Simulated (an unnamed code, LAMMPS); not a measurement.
**glassy 63SiO2-23Al2O3-7K2O-7BaO (mol %) (146 atoms): close-ups with forces and charges**

Density of this cell: 2.86 g/cm³. The cell holds 146 atoms: 27 Si, 20 Al, 6 K, 3 Ba and 90 O. Cell: a = 12.519 Å, b = 12.519 Å, c = 12.519 Å, α = 90.0°, β = 90.0°, γ = 90.0°. 146 atoms (27 Si, 20 Al, 6 K, 3 Ba, 90 O) placed at random at 2.72 g/cm³, melted at 4000 K for 10 ps at fixed volume with the Morse and Coulomb pair potential with partial charges (Pedone, Malavasi, Menziani, Cormack and Segre, J. Phys. Chem. B 110, 11780 (2006)). Quenched from 4000 K to 300 K at 250 K/ps and fixed volume, held 10 ps at zero pressure, then minimised at fixed cell.

Method: Kohn-Sham DFT, PBE, PAW (set soft_2), plane waves (unnamed code; cutoff 420 eV, Γ point, fixed occupations), at the geometry as built.

The whole cell was solved; only parts of it are printed.

Local excerpt of 24 atoms (numbers count through the whole input) about O120, which has 4 bonded neighbours where the commonest count for O is 3; x, y, z are measured from there.

```
atom      x      y      z  distance (Å)  bonds  Löwdin charge (e)     Fx     Fy  Fz (eV/Å)
O120   0.00   0.00   0.00          0.00      4              -0.82  -0.74  -0.05      -0.17
Si24   0.23  -1.25   0.97          1.60      4               1.75  -1.21   0.28       0.75
Si25   0.64   1.37  -0.73          1.68      4               1.74   0.30  -0.54      -0.47
 O62   1.51  -0.88   1.81          2.52      3              -0.80   0.65  -0.31       0.13
O123   1.75   0.80  -1.72          2.58      3              -0.85   0.73  -0.55      -0.03
O105  -0.53   1.94  -1.66          2.61      2              -0.80  -0.24   1.17       0.94
 O66  -1.11  -1.34   1.99          2.64      3              -0.82   0.59   0.81      -0.09
O122   0.97   2.44   0.39          2.66      3              -0.84   0.03   0.39       0.66
O104   0.38  -2.67   0.23          2.71      3              -0.81   1.44  -0.45      -0.76
 K48  -0.22  -1.37  -2.66          3.00      8               0.87  -0.11  -0.01       0.15
 K53  -0.69   1.39   2.58          3.01     11               0.90  -0.09   0.09      -0.11
 O80  -2.42   0.36  -2.44          3.45      4              -1.01  -1.61  -1.83       0.92
Si16  -1.59   1.62  -2.82          3.62      4               1.66   0.89  -0.42      -0.26
 O98  -2.54   2.67   0.64          3.74      4              -0.88   0.47  -0.86      -0.99
O110  -1.73  -3.21  -0.99          3.78      3              -0.82  -0.02   1.13       0.21
 Si6   2.64  -0.49   2.90          3.95      4               1.80   0.46   0.75       0.18
 Si5  -0.58  -3.94  -0.16          3.99      4               1.74  -1.34  -0.16       0.30
Ba55  -4.06  -0.04  -0.34          4.07      8               1.89   0.12   0.01      -0.38
Al45   2.63   0.34  -3.16          4.13      4               1.34  -0.08   0.37      -0.08
Si19  -2.45  -1.94   2.77          4.17      4               1.73  -0.79  -0.23      -2.02
 O88   2.14   0.90   3.54          4.23      3              -0.83  -0.50  -0.92      -0.01
Al40   1.19   3.87   1.41          4.28      4               1.34   0.09  -0.61       0.22
 O61  -0.63   1.28  -4.12          4.37      5              -0.91   0.11  -0.82      -1.11
 O76   2.42  -1.44  -3.36          4.38      4              -0.87  -0.67   0.93       1.35
```

The column of bonds counts only the pairs O-Si within 2.08 Å, O-Al within 2.19 Å, O-K within 3.33 Å, O-Ba within 3.43 Å; other neighbours, such as metal atoms beside each other in a compound, aren't counted, and periodic images can show an atom twice.

A closer look about O85, which bears the longest force: 22 atoms, nearest first, numbered in the order of the input, with positions taken from that point.

```
atom      x      y      z  distance (Å)  bonds  Löwdin charge (e)     Fx     Fy  Fz (eV/Å)
 O85   0.00   0.00   0.00          0.00      3              -1.00  -2.78  -0.93      -0.24
Si20   1.48   0.27  -0.35          1.55      4               1.67   0.74   0.41       0.65
 K49  -1.23  -1.69   1.50          2.58      4               0.89   0.51   0.39       0.11
 O83   1.72   0.30  -1.94          2.61      3              -0.88  -0.22  -0.17      -1.29
O140   2.53  -0.71   0.35          2.65      2              -0.86   0.71  -1.08      -0.08
O117   2.03   1.70   0.27          2.66      3              -0.82   0.79   0.84      -0.27
Ba56  -1.00  -1.23  -2.28          2.78      8               1.90   0.71   0.21       0.16
 O95   0.72  -2.96  -0.89          3.18      3              -0.87  -1.78   0.99       0.49
 O75   0.26   2.76   1.80          3.31      2              -0.78  -0.70  -0.26       0.29
 O62  -2.35   2.24   1.26          3.49      3              -0.80   0.65  -0.31       0.13
O104  -3.49   0.45  -0.32          3.53      3              -0.81   1.44  -0.45      -0.76
 Si3   1.77   2.92   1.29          3.65      4               1.76   0.64   0.19       0.04
 Si6  -1.23   2.63   2.35          3.73      4               1.80   0.46   0.75       0.18
Al38   3.80  -0.34   1.43          4.08      4               1.38  -0.47   0.20       0.39
O146  -1.41   1.53   3.51          4.08      3              -0.82  -1.07   0.42      -0.40
Si24  -3.64   1.87   0.42          4.11      4               1.75  -1.21   0.28       0.75
Si12   2.20  -3.19  -1.41          4.13      4               1.76   0.29  -0.78      -1.52
Al28   0.15  -4.22   0.29          4.24      4               1.33   0.55  -0.38       0.10
O112   0.74  -3.82   1.82          4.29      3              -0.87   0.56   0.10      -1.00
Al30   2.96   0.88  -2.99          4.30      4               1.34  -0.31  -0.17      -0.04
O119   0.64   0.21   4.25          4.30      2              -0.79   0.09   0.77      -0.28
O139   1.52  -1.99   3.51          4.31      2              -0.82   0.14   0.06      -0.44
```

The column of bonds counts only the pairs O-Si within 2.08 Å, O-Al within 2.19 Å, O-K within 3.33 Å, O-Ba within 3.43 Å; other neighbours, such as metal atoms beside each other in a compound, aren't counted, and periodic images can show an atom twice.

The surroundings of Ba55, one of the 3 Ba atoms, nearest first, numbered as they follow in the input and with coordinates relative to it.

```
atom      x      y      z  distance (Å)  bonds  Löwdin charge (e)     Fx     Fy  Fz (eV/Å)
Ba55   0.00   0.00   0.00          0.00      8               1.89   0.12   0.01      -0.38
 O80   1.64   0.40  -2.10          2.70      4              -1.01  -1.61  -1.83       0.92
O138  -0.04  -2.51  -1.46          2.91      3              -0.88  -0.50   1.65       1.09
O121  -1.80  -0.46  -2.25          2.92      3              -0.87   1.58  -0.64       0.74
 O59   0.42  -2.16   2.02          2.99      3              -0.90  -0.28   0.57      -1.06
O117  -2.56  -1.38   1.16          3.13      3              -0.82   0.79   0.84      -0.27
 O82  -2.59   1.19   1.37          3.16      3              -0.87   0.16   0.42      -1.02
 O98   1.52   2.71   0.98          3.25      4              -0.88   0.47  -0.86      -0.99
O107   0.39   1.35   3.04          3.35      4              -0.82   0.88  -0.79       0.18
Al30  -1.63  -2.20  -2.10          3.45      4               1.34  -0.31  -0.17      -0.04
 Si3  -2.82  -0.16   2.19          3.57      4               1.76   0.64   0.19       0.04
 Si7   0.57   2.79   2.31          3.66      4               1.70   0.32   0.40      -0.25
O114  -2.44   2.12  -1.74          3.67      2              -0.84   1.14   0.02       0.38
O108  -1.63  -0.17   3.34          3.71      2              -0.77  -0.43  -0.86       0.35
Si23  -2.61   0.82  -2.70          3.84      4               1.74  -0.97   0.85      -0.10
Si16   2.47   1.66  -2.48          3.88      4               1.66   0.89  -0.42      -0.26
 O63  -0.88   3.23   1.96          3.88      2              -0.84  -1.11   1.01      -0.63
 O66   2.95  -1.30   2.33          3.98      3              -0.82   0.59   0.81      -0.09
Si19   1.61  -1.90   3.11          3.98      4               1.73  -0.79  -0.23      -2.02
O110   2.33  -3.17  -0.65          3.99      3              -0.82  -0.02   1.13       0.21
Si22   1.26  -3.32  -1.83          4.00      4               1.74  -0.39  -1.64      -1.39
O120   4.06   0.04   0.34          4.07      4              -0.82  -0.74  -0.05      -0.17
Si15  -0.26   0.24   4.07          4.09      4               1.77  -0.71   1.04      -1.61
 O83  -2.88  -2.78  -1.05          4.14      3              -0.88  -0.22  -0.17      -1.29
Al38  -0.79  -3.42   2.33          4.21      4               1.38  -0.47   0.20       0.39
Si20  -3.11  -2.81   0.54          4.23      4               1.67   0.74   0.41       0.65
O105   3.53   1.98  -1.32          4.26      2              -0.80  -0.24   1.17       0.94
O115   0.94  -0.83   4.10          4.29      2              -0.78   0.96   0.06       1.63
Al46  -2.56   2.85   1.98          4.31      4               1.38   0.21  -1.02       1.24
O116   1.65   2.91  -2.91          4.44      3              -0.85  -0.33   0.89       0.32
O140  -2.06  -3.79   1.24          4.49      2              -0.86   0.71  -1.08      -0.08
 K51   0.63   0.18  -4.49          4.54      9               0.91   0.01  -0.13       0.28
Si24   4.28  -1.21   1.31          4.64      4               1.75  -1.21   0.28       0.75
 K53   3.37   1.43   2.92          4.68     11               0.90  -0.09   0.09      -0.11
 K48   3.84  -1.33  -2.32          4.68      8               0.87  -0.11  -0.01       0.15
Al36  -3.37   3.30  -0.92          4.81      4               1.42  -0.46   0.58      -0.99
O103   1.93  -3.01  -3.24          4.82      3              -0.87   0.91   0.79      -0.46
 O99  -2.12   1.25  -4.24          4.91      4              -0.82   0.49   0.07      -0.50
Al31   2.30   4.29   0.65          4.91      4               1.40  -1.07  -0.01       1.47
Si25   4.70   1.41  -0.39          4.92      4               1.74   0.30  -0.54      -0.47
O106  -1.46  -3.00  -3.65          4.95      3              -0.88  -0.22  -0.50       0.06
O129  -4.15   0.56  -2.78          5.02      2              -0.86  -0.86  -0.37      -0.09
 O75  -4.33  -0.32   2.70          5.11      2              -0.78  -0.70  -0.26       0.29
O125   1.55   3.64   3.25          5.12      3              -0.80  -0.47  -0.13       1.30
 O90  -3.42   3.77   0.77          5.15      3              -0.87   0.12  -0.02      -0.04
O104   4.44  -2.63   0.57          5.19      3              -0.81   1.44  -0.45      -0.76
```

The column of bonds counts only the pairs O-Si within 2.08 Å, O-Al within 2.19 Å, O-K within 3.33 Å, O-Ba within 3.43 Å; other neighbours, such as metal atoms beside each other in a compound, aren't counted, and periodic images can show an atom twice.

A closer look about O80, whose charge lies farthest from its element's mean: 49 atoms, nearest first, numbered in the order of the input, with positions taken from that point.

```
atom      x      y      z  distance (Å)  bonds  Löwdin charge (e)     Fx     Fy  Fz (eV/Å)
 O80   0.00   0.00   0.00          0.00      4              -1.01  -1.61  -1.83       0.92
Si16   0.83   1.26  -0.38          1.56      4               1.66   0.89  -0.42      -0.26
O105   1.89   1.58   0.78          2.58      2              -0.80  -0.24   1.17       0.94
 K51  -1.01  -0.22  -2.39          2.60      9               0.91   0.01  -0.13       0.28
 O61   1.79   0.93  -1.68          2.62      5              -0.91   0.11  -0.82      -1.11
O116   0.00   2.52  -0.81          2.64      3              -0.85  -0.33   0.89       0.32
Ba55  -1.64  -0.40   2.10          2.70      8               1.89   0.12   0.01      -0.38
 K48   2.20  -1.73  -0.21          2.81      8               0.87  -0.11  -0.01       0.15
O138  -1.69  -2.91   0.64          3.42      3              -0.88  -0.50   1.65       1.09
O120   2.42  -0.36   2.44          3.45      4              -0.82  -0.74  -0.05      -0.17
O121  -3.44  -0.86  -0.15          3.55      3              -0.87   1.58  -0.64       0.74
O103   0.29  -3.40  -1.14          3.60      3              -0.87   0.91   0.79      -0.46
Si25   3.06   1.02   1.71          3.65      4               1.74   0.30  -0.54      -0.47
Si22  -0.38  -3.72   0.27          3.75      4               1.74  -0.39  -1.64      -1.39
 O98  -0.12   2.31   3.08          3.85      4              -0.88   0.47  -0.86      -0.99
O110   0.68  -3.57   1.46          3.92      3              -0.82  -0.02   1.13       0.21
Al42  -0.88   3.67  -1.60          4.10      4               1.40  -0.52   1.07      -0.35
Al30  -3.28  -2.60   0.00          4.18      4               1.34  -0.31  -0.17      -0.04
Al39   3.14   2.02  -1.95          4.21      4               1.29  -0.13  -0.08       0.53
O123   4.16   0.44   0.72          4.25      3              -0.85   0.73  -0.55      -0.03
Si23  -4.25   0.42  -0.59          4.32      4               1.74  -0.97   0.85      -0.10
 O68  -1.88   2.74  -2.78          4.33      4              -0.88   0.35  -0.38       0.07
 O77  -0.97  -2.63  -3.39          4.40      3              -0.93   1.29   0.82      -0.47
 O99  -3.76   0.85  -2.14          4.41      4              -0.82   0.49   0.07      -0.50
O114  -4.08   1.72   0.37          4.44      2              -0.84   1.14   0.02       0.38
Si24   2.64  -1.61   3.42          4.61      4               1.75  -1.21   0.28       0.75
Al37   0.38  -3.59  -2.92          4.64      4               1.31  -0.96  -0.58       0.84
 O84   0.26   1.83  -4.36          4.74      3              -0.92   0.54  -1.18       0.12
Ba54   2.80  -0.79  -3.82          4.80      6               1.94   0.76  -0.02       0.33
Al31   0.66   3.90   2.75          4.82      4               1.40  -1.07  -0.01       1.47
O106  -3.10  -3.40  -1.55          4.85      3              -0.88  -0.22  -0.50       0.06
O122   3.39   2.09   2.84          4.89      3              -0.84   0.03   0.39       0.66
O104   2.79  -3.03   2.67          4.91      3              -0.81   1.44  -0.45      -0.76
O135   4.37   0.80  -2.12          4.92      3              -0.94  -0.29  -0.73      -1.13
 O66   1.31  -1.70   4.43          4.92      3              -0.82   0.59   0.81      -0.09
O143   2.25   3.41  -2.87          5.00      4              -0.87   0.62   0.14       0.48
Al43  -2.61  -2.85  -3.17          5.00      4               1.35  -0.31  -0.31      -0.40
 O59  -1.22  -2.56   4.13          5.01      3              -0.90  -0.28   0.57      -1.06
O102  -1.63   4.72  -0.44          5.01      2              -0.84   0.13  -1.48       0.88
O145   3.87   3.07  -0.86          5.02      3              -0.85  -0.74   0.01      -0.53
Al35  -1.40   2.11  -4.41          5.09      4               1.34  -0.02   0.53      -0.25
Al45   5.05  -0.02  -0.72          5.10      4               1.34  -0.08   0.37      -0.08
O101   1.56   4.62   1.56          5.12      2              -0.84   0.01  -0.46       0.08
 Si7  -1.08   2.39   4.41          5.13      4               1.70   0.32   0.40      -0.25
 O69   2.03  -3.34  -3.36          5.15      3              -0.98   0.13   1.08      -0.36
Al34  -3.60   2.56  -2.69          5.17      4               1.40  -0.50  -0.26       0.44
 Si5   1.84  -4.30   2.28          5.21      4               1.74  -1.34  -0.16       0.30
 O96  -3.49  -1.50  -3.58          5.22      3              -0.92   0.02  -0.31       0.20
 O76   4.84  -1.80  -0.92          5.24      4              -0.87  -0.67   0.93       1.35
```

The column of bonds counts only the pairs O-Si within 2.08 Å, O-Al within 2.19 Å, O-K within 3.33 Å, O-Ba within 3.43 Å; other neighbours, such as metal atoms beside each other in a compound, aren't counted, and periodic images can show an atom twice.

Neighbours are counted within 2.08 Å (O-Si), 2.19 Å (O-Al), 3.33 Å (O-K), 3.43 Å (O-Ba).

Length of the force by element and coordination:

```
element  coordination  atoms  mean length of the force (eV/Å)  spread  least   most
     Al           all     20                            0.959   0.421  0.359   1.82
     Ba           all      3                            0.662   0.188  0.399  0.828
     Ba             6      1                            0.828       0  0.828  0.828
     Ba             8      2                            0.579   0.180  0.399  0.759
      K           all      6                            0.357   0.199  0.165  0.655
      K             4      1                            0.655       0  0.655  0.655
      K             5      1                            0.224       0  0.224  0.224
      K             6      1                            0.607       0  0.607  0.607
      K             8      1                            0.188       0  0.188  0.188
      K             9      1                            0.306       0  0.306  0.306
      K            11      1                            0.165       0  0.165  0.165
      O           all     90                             1.24    0.55  0.128   2.94
      O             2     32                             1.16   0.507  0.328   2.35
      O             3     44                             1.28   0.531  0.128   2.94
      O             4     13                             1.29   0.694  0.516   2.86
      O             5      1                             1.38       0   1.38   1.38
     Si           all     27                             1.40   0.552  0.410   2.18
```

Löwdin charges by element and coordination (they lack the spilled electrons, 0.061 e an atom on average):

```
element  coordination  atoms  mean charge (e)  spread   least    most
     Al           all     20             1.36  0.0379    1.29    1.42
     Ba           all      3             1.91  0.0207    1.89    1.94
     Ba             6      1             1.94       0    1.94    1.94
     Ba             8      2             1.90  0.0046    1.89    1.90
      K           all      6            0.895  0.0121   0.872   0.907
      K             4      1            0.890       0   0.890   0.890
      K             5      1            0.907       0   0.907   0.907
      K             6      1            0.902       0   0.902   0.902
      K             8      1            0.872       0   0.872   0.872
      K             9      1            0.905       0   0.905   0.905
      K            11      1            0.899       0   0.899   0.899
      O           all     90           -0.848  0.0509   -1.01  -0.761
      O             2     32           -0.819  0.0296  -0.865  -0.761
      O             3     44           -0.859  0.0484  -0.999  -0.768
      O             4     13           -0.877   0.065   -1.01  -0.796
      O             5      1           -0.911       0  -0.911  -0.911
     Si           all     27             1.74  0.0347    1.66    1.80
```

The quench rate of 250 K/ps is many orders above laboratory rates, so the cell is likely richer in defects and strain than a real sample. The network of bonds at the start is that of the classical potential that made the cell, and needn't be the one that DFT or experiment would give. The classical run held zero pressure, yet DFT finds 8.1 GPa in this frame, which points to a density or bond lengths far off those of this functional. Only the Γ point is sampled, in a cell whose shortest periodic width is 13 Å. The Löwdin charges lack the electrons that the projection spills, 0.061 e an atom on average.

Measured cost: 2.1 min on 4 threads of Arm Neoverse N1, shared host (unnamed code, SCF and DOS, PBE, K6Ba3Al20Si27O90, 146 atoms, k-mesh 1×1×1, cutoff 420 eV).

[Logs are printed without paths, hosts, clocks, repeated set-up lines and the standing remarks that a program may print on its own settings, such as how far it seeks lower states.]

[Hosts, paths, dates, database ids (printed as entryN), source tags and the programs' standing remarks are cut or masked in the printed files.]
